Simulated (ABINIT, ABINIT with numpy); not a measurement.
# Zero-point renormalisation of the gap of BP by perturbation theory, part 2 of 3

How far do phonons shift the band edges of BP, and how fast does the sum over wavevectors converge?

ABINIT 10.8.3; DFT LDA, scalar-relativistic, plane waves, PseudoDojo norm-conserving pseudopotentials.

So far. Step 4 (Linear response on the coarse mesh): The principal values of the ε∞ are 9.25, 9.25 and 9.35. Step 7 (Self-energy, k-mesh 8×8×4, fine mesh 8×8×4): On the mass shell the zero-point shift moves by -4 meV from the mesh before. The band edge has moved to another point of the mesh, so part of the change comes from another state. The relaxed cell has a = 3.158, c = 5.235 Å (conventional setting).

## Step 8: The electron–phonon self-energy, k-mesh 12×12×6, fine mesh 12×12×6

A denser mesh for the sum, with the potentials interpolated from the coarse one.

eph_q12.abi reads:

```
# electron-phonon self-energy
optdriver 7
eph_task 4
getddb_filepath "merged_DDB"
getdvdb_filepath "merged_DVDB"
getwfk_filepath "nscf12_18o_WFK"
getpot_filepath "gso_POT"
ddb_ngqpt 4 4 2
eph_ngqpt_fine 12 12 6
eph_stern 1
eph_intmeth 1
zcut 0.01 eV
tmesh 0.0 100.0 9
gw_qprange 0
symsigma 1
eph_frohl_ntheta 12
nfreqsp 241
freqspmax 2.4 eV
prtphdos 0
mixprec 1
boxcutmin 1.1
tolwfr 1.0d-14

# basis, mesh and filling
ecut 38.0
ngkpt 12 12 6
nshiftk 1
shiftk 0.0 0.0 0.0
istwfk *1
occopt 1
nband 18
nstep 100
diemac 9.0
prtebands 0
prtgsr 0

# cell and atoms
acell 3*1.0 Angstrom
rprim 
    3.157600209 0.0 0.0
    -1.578800105 2.734561996 0.0
    0.0 0.0 5.23498614
ntypat 2
znucl 5 15
natom 4
typat 1 1 2 2
xred 
    0.6666666667 0.3333333333 0.5003498724
    0.3333333333 0.6666666667 0.0003498724
    0.6666666667 0.3333333333 0.8746501276
    0.3333333333 0.6666666667 0.3746501276
pp_dirpath "./pseudo"
pseudos "B.upf, P.upf"
```

Launch:

```bash
> OMP_NUM_THREADS=1 mpirun -n 4 abinit eph_q12.abi > eph_q12.log
```

Numbers of over 12 decimals in the logs are rounded to 6 here.

The log of the run:

```text
- input  file    -> eph_q12.abi
- output file    -> eph_q12.abo
- root for input  files -> eph_q12i
- root for output files -> eph_q12o

 Symmetries : space group P6_3 m c (#186); Bravais hP (primitive hexag.)
================================================================================
 Values of the parameters that define the memory need of the present run
     intxc =       0    ionmov =       0      iscf =       7    lmnmax =       6
     lnmax =       6     mgfft =      32  mpssoang =       3    mqgrid =    3001
[...]
typat      1  1  2  2
           xangst      1.5788001043E+00  9.1152066533E-01  2.6193246472E+00
[...]
xcart      2.9834998047E+00  1.7225244156E+00  4.9498062180E+00
[...]
xred      6.6666666667E-01  3.3333333333E-01  5.0034987240E-01
[...]
6.6666666667E-01  3.3333333333E-01  8.7465012760E-01
                       3.3333333333E-01  6.6666666667E-01  3.7465012760E-01
             zcut      3.67493222E-04 Hartree
            znucl        5.00000   15.00000

================================================================================
```

Wall time 39 s (4 MPI ranks of Arm Neoverse V1, shared host); peak memory 0.16 GiB.

Bands 1 to 8 are filled; E_QP and Z are left blank where the level sits near a pole and the linearised equation fails. Self energy, by row:

```csv
T (K),k1,k2,k3,band,E_KS (eV),E_QP (eV),E_QP - E_KS (eV),Re Sigma(E_KS) (eV),Im Sigma(E_KS) (eV),Z,Fan-Migdal (eV),Debye-Waller (eV)
0,0,0,0,7,7.965,8.004,0.039,0.042,-0.001,0.937,-0.807,0.849
0,0,0,0,8,7.965,8.004,0.039,0.042,-0.001,0.937,-0.807,0.849
0,0,0,0,9,10.71,-,-,0.016,-0.064,-,-0.368,0.384
0,0,0,0,10,10.71,-,-,0.016,-0.064,-,-0.368,0.384
300,0,0,0,7,7.965,8.011,0.046,0.05,-0.001,0.916,-1.149,1.2
300,0,0,0,8,7.965,8.011,0.046,0.05,-0.001,0.916,-1.149,1.2
300,0,0,0,9,10.71,-,-,0.014,-0.076,-,-0.555,0.569
300,0,0,0,10,10.71,-,-,0.014,-0.076,-,-0.555,0.569
600,0,0,0,7,7.965,8.029,0.064,0.073,-0.001,0.87,-1.851,1.925
600,0,0,0,8,7.965,8.029,0.064,0.073,-0.001,0.87,-1.851,1.925
600,0,0,0,9,10.71,-,-,0.001,-0.111,-,-0.938,0.939
600,0,0,0,10,10.71,-,-,0.001,-0.111,-,-0.938,0.939
0,0.3333,0.3333,0,8,3.011,-,-,-0.032,-0.054,-,-0.458,0.426
0,0.3333,0.3333,0,9,8.775,8.722,-0.053,-0.056,0,0.958,-0.277,0.222
300,0.3333,0.3333,0,8,3.011,2.975,-0.035,-0.038,-0.06,0.927,-0.646,0.608
300,0.3333,0.3333,0,9,8.775,8.712,-0.063,-0.066,-0.001,0.947,-0.389,0.323
600,0.3333,0.3333,0,8,3.011,2.974,-0.037,-0.053,-0.079,0.69,-1.035,0.982
600,0.3333,0.3333,0,9,8.775,8.685,-0.09,-0.098,-0.001,0.919,-0.625,0.527
```

Non-adiabatic Allen-Heine-Cardona theory, fixed cell. Table of shift of the fundamental gap, on the mass shell by temperature:

```csv
temperature (K),"shift of the fundamental gap, on the mass shell (meV)"
0,-98
100,-99
200,-105
300,-116
400,-133
500,-151
600,-171
700,-192
800,-215
```

On the mass shell the zero-point shift moves by +14 meV from the mesh before. The band edge has moved to another point of the mesh, so part of the change comes from another state.

## Step 9: The electron–phonon self-energy, k-mesh 16×16×8, fine mesh 16×16×8

A denser mesh for the sum, with the potentials interpolated from the coarse one.

eph_q16.abi, as its differences from eph_q12.abi of step 8:

```diff
@@ -5,6 +5,6 @@
 getdvdb_filepath "merged_DVDB"
-getwfk_filepath "nscf12_18o_WFK"
+getwfk_filepath "nscf16_18o_WFK"
 getpot_filepath "gso_POT"
 ddb_ngqpt 4 4 2
-eph_ngqpt_fine 12 12 6
+eph_ngqpt_fine 16 16 8
 eph_stern 1
@@ -25,3 +25,3 @@
 ecut 38.0
-ngkpt 12 12 6
+ngkpt 16 16 8
 nshiftk 1
```

Launch:

```bash
> OMP_NUM_THREADS=1 mpirun -n 4 abinit eph_q16.abi > eph_q16.log
```

The log of the run:

```text
- input  file    -> eph_q16.abi
- output file    -> eph_q16.abo
- root for input  files -> eph_q16i
- root for output files -> eph_q16o

 Symmetries : space group P6_3 m c (#186); Bravais hP (primitive hexag.)
================================================================================
 Values of the parameters that define the memory need of the present run
     intxc =       0    ionmov =       0      iscf =       7    lmnmax =       6
     lnmax =       6     mgfft =      32  mpssoang =       3    mqgrid =    3001
[...]
typat      1  1  2  2
           xangst      1.5788001043E+00  9.1152066533E-01  2.6193246472E+00
[...]
xcart      2.9834998047E+00  1.7225244156E+00  4.9498062180E+00
[...]
xred      6.6666666667E-01  3.3333333333E-01  5.0034987240E-01
[...]
6.6666666667E-01  3.3333333333E-01  8.7465012760E-01
                       3.3333333333E-01  6.6666666667E-01  3.7465012760E-01
             zcut      3.67493222E-04 Hartree
            znucl        5.00000   15.00000

================================================================================
```

The job ended after 2.1 min (4 MPI ranks; peak memory 0.23 GiB).

Bands 1 to 8 are filled; E_QP and Z are left blank where the level sits near a pole and the linearised equation fails. Self energy, by row:

```csv
T (K),k1,k2,k3,band,E_KS (eV),E_QP (eV),E_QP - E_KS (eV),Re Sigma(E_KS) (eV),Im Sigma(E_KS) (eV),Z,Fan-Migdal (eV),Debye-Waller (eV)
0,0,0,0,7,7.965,8.005,0.04,0.042,-0.001,0.942,-0.808,0.851
0,0,0,0,8,7.965,8.005,0.04,0.042,-0.001,0.942,-0.808,0.851
0,0,0,0,9,10.71,-,-,-0.067,-0.09,-,-0.452,0.384
0,0,0,0,10,10.71,-,-,-0.067,-0.09,-,-0.452,0.384
300,0,0,0,7,7.965,8.012,0.047,0.051,-0.001,0.914,-1.161,1.213
300,0,0,0,8,7.965,8.012,0.047,0.051,-0.001,0.914,-1.161,1.213
300,0,0,0,9,10.71,-,-,-0.072,-0.11,-,-0.648,0.576
300,0,0,0,10,10.71,-,-,-0.072,-0.11,-,-0.648,0.576
600,0,0,0,7,7.965,8.029,0.064,0.076,-0.002,0.844,-1.874,1.95
600,0,0,0,8,7.965,8.029,0.064,0.076,-0.002,0.844,-1.874,1.95
600,0,0,0,9,10.71,-,-,-0.094,-0.161,-,-1.047,0.952
600,0,0,0,10,10.71,-,-,-0.094,-0.161,-,-1.047,0.952
0,0.3125,0.3125,0,8,3.105,-,-,-0.033,-0.064,-,-0.454,0.421
0,0.3125,0.3125,0,9,8.835,8.78,-0.055,-0.058,-0.001,0.952,-0.284,0.227
300,0.3125,0.3125,0,8,3.105,-,-,-0.031,-0.079,-,-0.628,0.597
300,0.3125,0.3125,0,9,8.835,8.77,-0.065,-0.069,-0.001,0.939,-0.402,0.333
600,0.3125,0.3125,0,8,3.105,-,-,-0.03,-0.119,-,-0.991,0.961
600,0.3125,0.3125,0,9,8.835,8.742,-0.093,-0.102,-0.002,0.906,-0.647,0.544
```

Non-adiabatic Allen-Heine-Cardona theory, fixed cell. Shift of the fundamental gap, on the mass shell against temperature:

```csv
temperature (K),"shift of the fundamental gap, on the mass shell (meV)"
0,-100
100,-101
200,-108
300,-120
400,-138
500,-157
600,-178
700,-201
800,-225
```

On the mass shell the zero-point shift moves by -2 meV from the mesh before. The band edge has moved to another point of the mesh, so part of the change comes from another state.

## Step 10: Bands for the sum, k-mesh 24×24×12

Against step 5, at the same geometry, the k-mesh changes.

nscf24_18.abi reads:

```
# bands on the mesh of the sum
iscf -2
getden_filepath "gso_DEN"
tolwfr 1.0d-16
nbdbuf 4
prtwf 1

# basis, mesh and filling
ecut 38.0
ngkpt 24 24 12
nshiftk 1
shiftk 0.0 0.0 0.0
istwfk *1
occopt 1
nband 22
nstep 100
diemac 9.0
prtebands 0
prtgsr 0

# cell and atoms
acell 3*1.0 Angstrom
rprim 
    3.157600209 0.0 0.0
    -1.578800105 2.734561996 0.0
    0.0 0.0 5.23498614
ntypat 2
znucl 5 15
natom 4
typat 1 1 2 2
xred 
    0.6666666667 0.3333333333 0.5003498724
    0.3333333333 0.6666666667 0.0003498724
    0.6666666667 0.3333333333 0.8746501276
    0.3333333333 0.6666666667 0.3746501276
pp_dirpath "./pseudo"
pseudos "B.upf, P.upf"
```

The mesh is denser.

Launch:

```bash
> OMP_NUM_THREADS=1 mpirun -n 4 abinit nscf24_18.abi > nscf24_18.log
```

The log of the run:

```text
- input  file    -> nscf24_18.abi
- output file    -> nscf24_18.abo
- root for input  files -> nscf24_18i
- root for output files -> nscf24_18o

 Symmetries : space group P6_3 m c (#186); Bravais hP (primitive hexag.)
================================================================================
 Values of the parameters that define the memory need of the present run
     intxc =       0    ionmov =       0      iscf =      -2    lmnmax =       6
     lnmax =       6     mgfft =      60  mpssoang =       3    mqgrid =    3001
[...]
[...]
                       outvars : Printing only first  50 k-points.
           xangst      1.5788001043E+00  9.1152066533E-01  2.6193246472E+00
[...]
xcart      2.9834998047E+00  1.7225244156E+00  4.9498062180E+00
[...]
xred      6.6666666667E-01  3.3333333333E-01  5.0034987240E-01
[...]
6.6666666667E-01  3.3333333333E-01  8.7465012760E-01
                       3.3333333333E-01  6.6666666667E-01  3.7465012760E-01
            znucl        5.00000   15.00000

================================================================================
```

Elapsed: 3.4 min, on 4 MPI ranks; peak memory 0.19 GiB; 13 min of CPU time.

This step gave:

```yaml
gap_on_the_mesh_of_this_run: 0.8098 eV
```

Against step 5 (now k-mesh 24×24×12), the gap on the mesh of this run goes from 1.09 eV to 0.810 eV.

## Step 11: Self-energy, k-mesh 24×24×12, fine mesh 24×24×12

A denser mesh for the sum, with the potentials interpolated from the coarse one.

eph_q24.abi, as its differences from eph_q16.abi of step 9:

```diff
@@ -5,6 +5,6 @@
 getdvdb_filepath "merged_DVDB"
-getwfk_filepath "nscf16_18o_WFK"
+getwfk_filepath "nscf24_18o_WFK"
 getpot_filepath "gso_POT"
 ddb_ngqpt 4 4 2
-eph_ngqpt_fine 16 16 8
+eph_ngqpt_fine 24 24 12
 eph_stern 1
@@ -25,3 +25,3 @@
 ecut 38.0
-ngkpt 16 16 8
+ngkpt 24 24 12
 nshiftk 1
```

Launch:

```bash
> OMP_NUM_THREADS=1 mpirun -n 4 abinit eph_q24.abi > eph_q24.log
```

The log of the run:

```text
- input  file    -> eph_q24.abi
- output file    -> eph_q24.abo
- root for input  files -> eph_q24i
- root for output files -> eph_q24o

 Symmetries : space group P6_3 m c (#186); Bravais hP (primitive hexag.)
================================================================================
 Values of the parameters that define the memory need of the present run
     intxc =       0    ionmov =       0      iscf =       7    lmnmax =       6
     lnmax =       6     mgfft =      32  mpssoang =       3    mqgrid =    3001
[...]
typat      1  1  2  2
           xangst      1.5788001043E+00  9.1152066533E-01  2.6193246472E+00
[...]
xcart      2.9834998047E+00  1.7225244156E+00  4.9498062180E+00
[...]
xred      6.6666666667E-01  3.3333333333E-01  5.0034987240E-01
[...]
6.6666666667E-01  3.3333333333E-01  8.7465012760E-01
                       3.3333333333E-01  6.6666666667E-01  3.7465012760E-01
             zcut      3.67493222E-04 Hartree
            znucl        5.00000   15.00000

================================================================================
```

It took 3.5 min on 4 MPI ranks; peak memory 0.5 GiB; 14 min of CPU time.

Bands 1 to 8 are filled; E_QP and Z are left blank where the level sits near a pole and the linearised equation fails. Self energy, by row:

```csv
T (K),k1,k2,k3,band,E_KS (eV),E_QP (eV),E_QP - E_KS (eV),Re Sigma(E_KS) (eV),Im Sigma(E_KS) (eV),Z,Fan-Migdal (eV),Debye-Waller (eV)
0,0,0,0,7,7.965,8.005,0.04,0.043,-0.001,0.943,-0.809,0.852
0,0,0,0,8,7.965,8.005,0.04,0.043,-0.001,0.943,-0.809,0.852
0,0,0,0,9,10.71,10.68,-0.024,-0.038,-0.077,0.635,-0.423,0.385
0,0,0,0,10,10.71,10.68,-0.024,-0.038,-0.077,0.635,-0.423,0.385
300,0,0,0,7,7.965,8.012,0.047,0.052,-0.001,0.908,-1.173,1.225
300,0,0,0,8,7.965,8.012,0.047,0.052,-0.001,0.908,-1.173,1.225
300,0,0,0,9,10.71,10.68,-0.026,-0.042,-0.092,0.608,-0.624,0.582
300,0,0,0,10,10.71,10.68,-0.026,-0.042,-0.092,0.608,-0.624,0.582
600,0,0,0,7,7.965,8.029,0.064,0.077,-0.002,0.835,-1.899,1.976
600,0,0,0,8,7.965,8.029,0.064,0.077,-0.002,0.835,-1.899,1.976
600,0,0,0,9,10.71,10.67,-0.037,-0.059,-0.138,0.636,-1.024,0.965
600,0,0,0,10,10.71,10.67,-0.037,-0.059,-0.138,0.636,-1.024,0.965
0,0.3333,0.3333,0,8,3.011,-,-,-0.021,-0.041,-,-0.449,0.427
0,0.3333,0.3333,0,9,8.775,8.723,-0.052,-0.054,0,0.962,-0.277,0.222
300,0.3333,0.3333,0,8,3.011,-,-,-0.026,-0.053,-,-0.647,0.621
300,0.3333,0.3333,0,9,8.775,8.712,-0.063,-0.067,-0.001,0.946,-0.397,0.33
600,0.3333,0.3333,0,8,3.011,2.972,-0.039,-0.039,-0.079,1.009,-1.047,1.008
600,0.3333,0.3333,0,9,8.775,8.686,-0.089,-0.099,-0.001,0.904,-0.64,0.542
```

Non-adiabatic Allen-Heine-Cardona theory, fixed cell. Shift of the fundamental gap, on the mass shell against temperature:

```csv
temperature (K),"shift of the fundamental gap, on the mass shell (meV)"
0,-97
100,-100
200,-107
300,-119
400,-135
500,-155
600,-176
700,-197
800,-220
```

On the mass shell the zero-point shift moves by +3 meV from the mesh before. The band edge has moved to another point of the mesh, so part of the change comes from another state.

## Step 12: Self-energy on 24×24×12, no Fröhlich term, k-mesh 24×24×12, fine mesh 24×24×12

eph_q24-nofrohl.abi, as its differences from eph_q24.abi of step 11:

```diff
@@ -15,3 +15,3 @@
 symsigma 1
-eph_frohl_ntheta 12
+eph_frohl_ntheta 0
 nfreqsp 241
```

Launch:

```bash
> OMP_NUM_THREADS=1 mpirun -n 4 abinit eph_q24-nofrohl.abi > eph_q24-nofrohl.log
```

The log of the run:

```text
- input  file    -> eph_q24-nofrohl.abi
- output file    -> eph_q24-nofrohl.abo
- root for input  files -> eph_q24-nofrohli
- root for output files -> eph_q24-nofrohlo

 Symmetries : space group P6_3 m c (#186); Bravais hP (primitive hexag.)
================================================================================
 Values of the parameters that define the memory need of the present run
     intxc =       0    ionmov =       0      iscf =       7    lmnmax =       6
     lnmax =       6     mgfft =      32  mpssoang =       3    mqgrid =    3001
[...]
typat      1  1  2  2
           xangst      1.5788001043E+00  9.1152066533E-01  2.6193246472E+00
[...]
xcart      2.9834998047E+00  1.7225244156E+00  4.9498062180E+00
[...]
xred      6.6666666667E-01  3.3333333333E-01  5.0034987240E-01
[...]
6.6666666667E-01  3.3333333333E-01  8.7465012760E-01
                       3.3333333333E-01  6.6666666667E-01  3.7465012760E-01
             zcut      3.67493222E-04 Hartree
            znucl        5.00000   15.00000

================================================================================
```

Elapsed: 3.5 min, on 4 MPI ranks; peak memory 0.5 GiB; 14 min of CPU time.

Numbers from this step:

| Item | Value |
| --- | --- |
| zero-point shift, linearised | -93 meV |
| valence shift | 42 meV, on the mass shell, 0 K |
| conduction shift | -55 meV, on the mass shell, 0 K |
| gap shift at 300 K | -118 meV |

Bands 1 to 8 are filled; E_QP and Z are left blank where the level sits near a pole and the linearised equation fails. Self energy, by row:

```csv
T (K),k1,k2,k3,band,E_KS (eV),E_QP (eV),E_QP - E_KS (eV),Re Sigma(E_KS) (eV),Im Sigma(E_KS) (eV),Z,Fan-Migdal (eV),Debye-Waller (eV)
0,0,0,0,7,7.965,8.005,0.04,0.042,-0.001,0.943,-0.809,0.852
0,0,0,0,8,7.965,8.005,0.04,0.042,-0.001,0.943,-0.809,0.852
0,0,0,0,9,10.71,10.68,-0.024,-0.037,-0.077,0.635,-0.422,0.385
0,0,0,0,10,10.71,10.68,-0.024,-0.037,-0.077,0.635,-0.422,0.385
300,0,0,0,7,7.965,8.012,0.047,0.052,-0.001,0.908,-1.174,1.225
300,0,0,0,8,7.965,8.012,0.047,0.052,-0.001,0.908,-1.174,1.225
300,0,0,0,9,10.71,10.68,-0.025,-0.042,-0.093,0.608,-0.624,0.582
300,0,0,0,10,10.71,10.68,-0.025,-0.042,-0.093,0.608,-0.624,0.582
600,0,0,0,7,7.965,8.029,0.064,0.076,-0.002,0.835,-1.9,1.976
600,0,0,0,8,7.965,8.029,0.064,0.076,-0.002,0.835,-1.9,1.976
600,0,0,0,9,10.71,10.67,-0.037,-0.058,-0.138,0.636,-1.024,0.965
600,0,0,0,10,10.71,10.67,-0.037,-0.058,-0.138,0.636,-1.024,0.965
0,0.3333,0.3333,0,8,3.011,-,-,-0.022,-0.041,-,-0.449,0.427
0,0.3333,0.3333,0,9,8.775,8.722,-0.053,-0.055,0,0.962,-0.277,0.222
300,0.3333,0.3333,0,8,3.011,-,-,-0.027,-0.053,-,-0.648,0.621
300,0.3333,0.3333,0,9,8.775,8.712,-0.063,-0.066,-0.001,0.946,-0.396,0.33
600,0.3333,0.3333,0,8,3.011,2.971,-0.039,-0.039,-0.079,1.009,-1.047,1.008
600,0.3333,0.3333,0,9,8.775,8.686,-0.089,-0.098,-0.001,0.904,-0.64,0.542
```

Non-adiabatic Allen-Heine-Cardona theory, fixed cell. The shift of the fundamental gap, on the mass shell by temperature:

```csv
temperature (K),"shift of the fundamental gap, on the mass shell (meV)"
0,-97
100,-99
200,-106
300,-118
400,-135
500,-153
600,-174
700,-197
800,-219
```

This run: without the analytic Froehlich term at the zone centre.

The two runs compared:

```csv
quantity,this run,reference run on the same mesh,difference
"valence shift (meV, on the mass shell, 0 K)",42,43,-1
"conduction shift (meV, on the mass shell, 0 K)",-55,-54,-1
gap shift at 300 K (meV),-118,-119,1
```

## Step 13: Convergence with the mesh

This step: DFT LDA, scalar-relativistic, plane waves, PseudoDojo norm-conserving pseudopotentials (ABINIT with numpy post-processing).

Hardware: a CPU of Arm Neoverse V1, shared host.

Fundamental gap on each mesh; potentials interpolated from the coarse mesh. Series, by row:

```csv
mesh of the sum,Kohn-Sham gap (eV),"zero-point shift, linearised quasiparticle equation (meV)",zero-point shift on the mass shell (meV),the same without the Froehlich term at the zone centre (meV),shift at 300 K on the mass shell (meV),CPU time with the phonons (s)
4x4x2,1.087,-80,-108,-146,-118,8144
8x8x4,1.07,-96,-112,-116,-131,8260
12x12x6,0.81,-92,-98,-97,-116,8394
16x16x8,0.87,-95,-100,-99,-120,8890
24x24x12,0.81,-92,-97,-97,-119,9738
```

(Part 2 of 3 ends here.)

[Launcher and loader lines and one remark on files are left out of these logs.]

[Logs are printed without paths, hosts, clocks, repeated set-up lines and the standing remarks that a program may print on its own settings, such as how far it seeks lower states.]

[Hosts, paths, dates, database ids (printed as entryN), source tags and the programs' standing remarks are cut or masked in the printed files.]
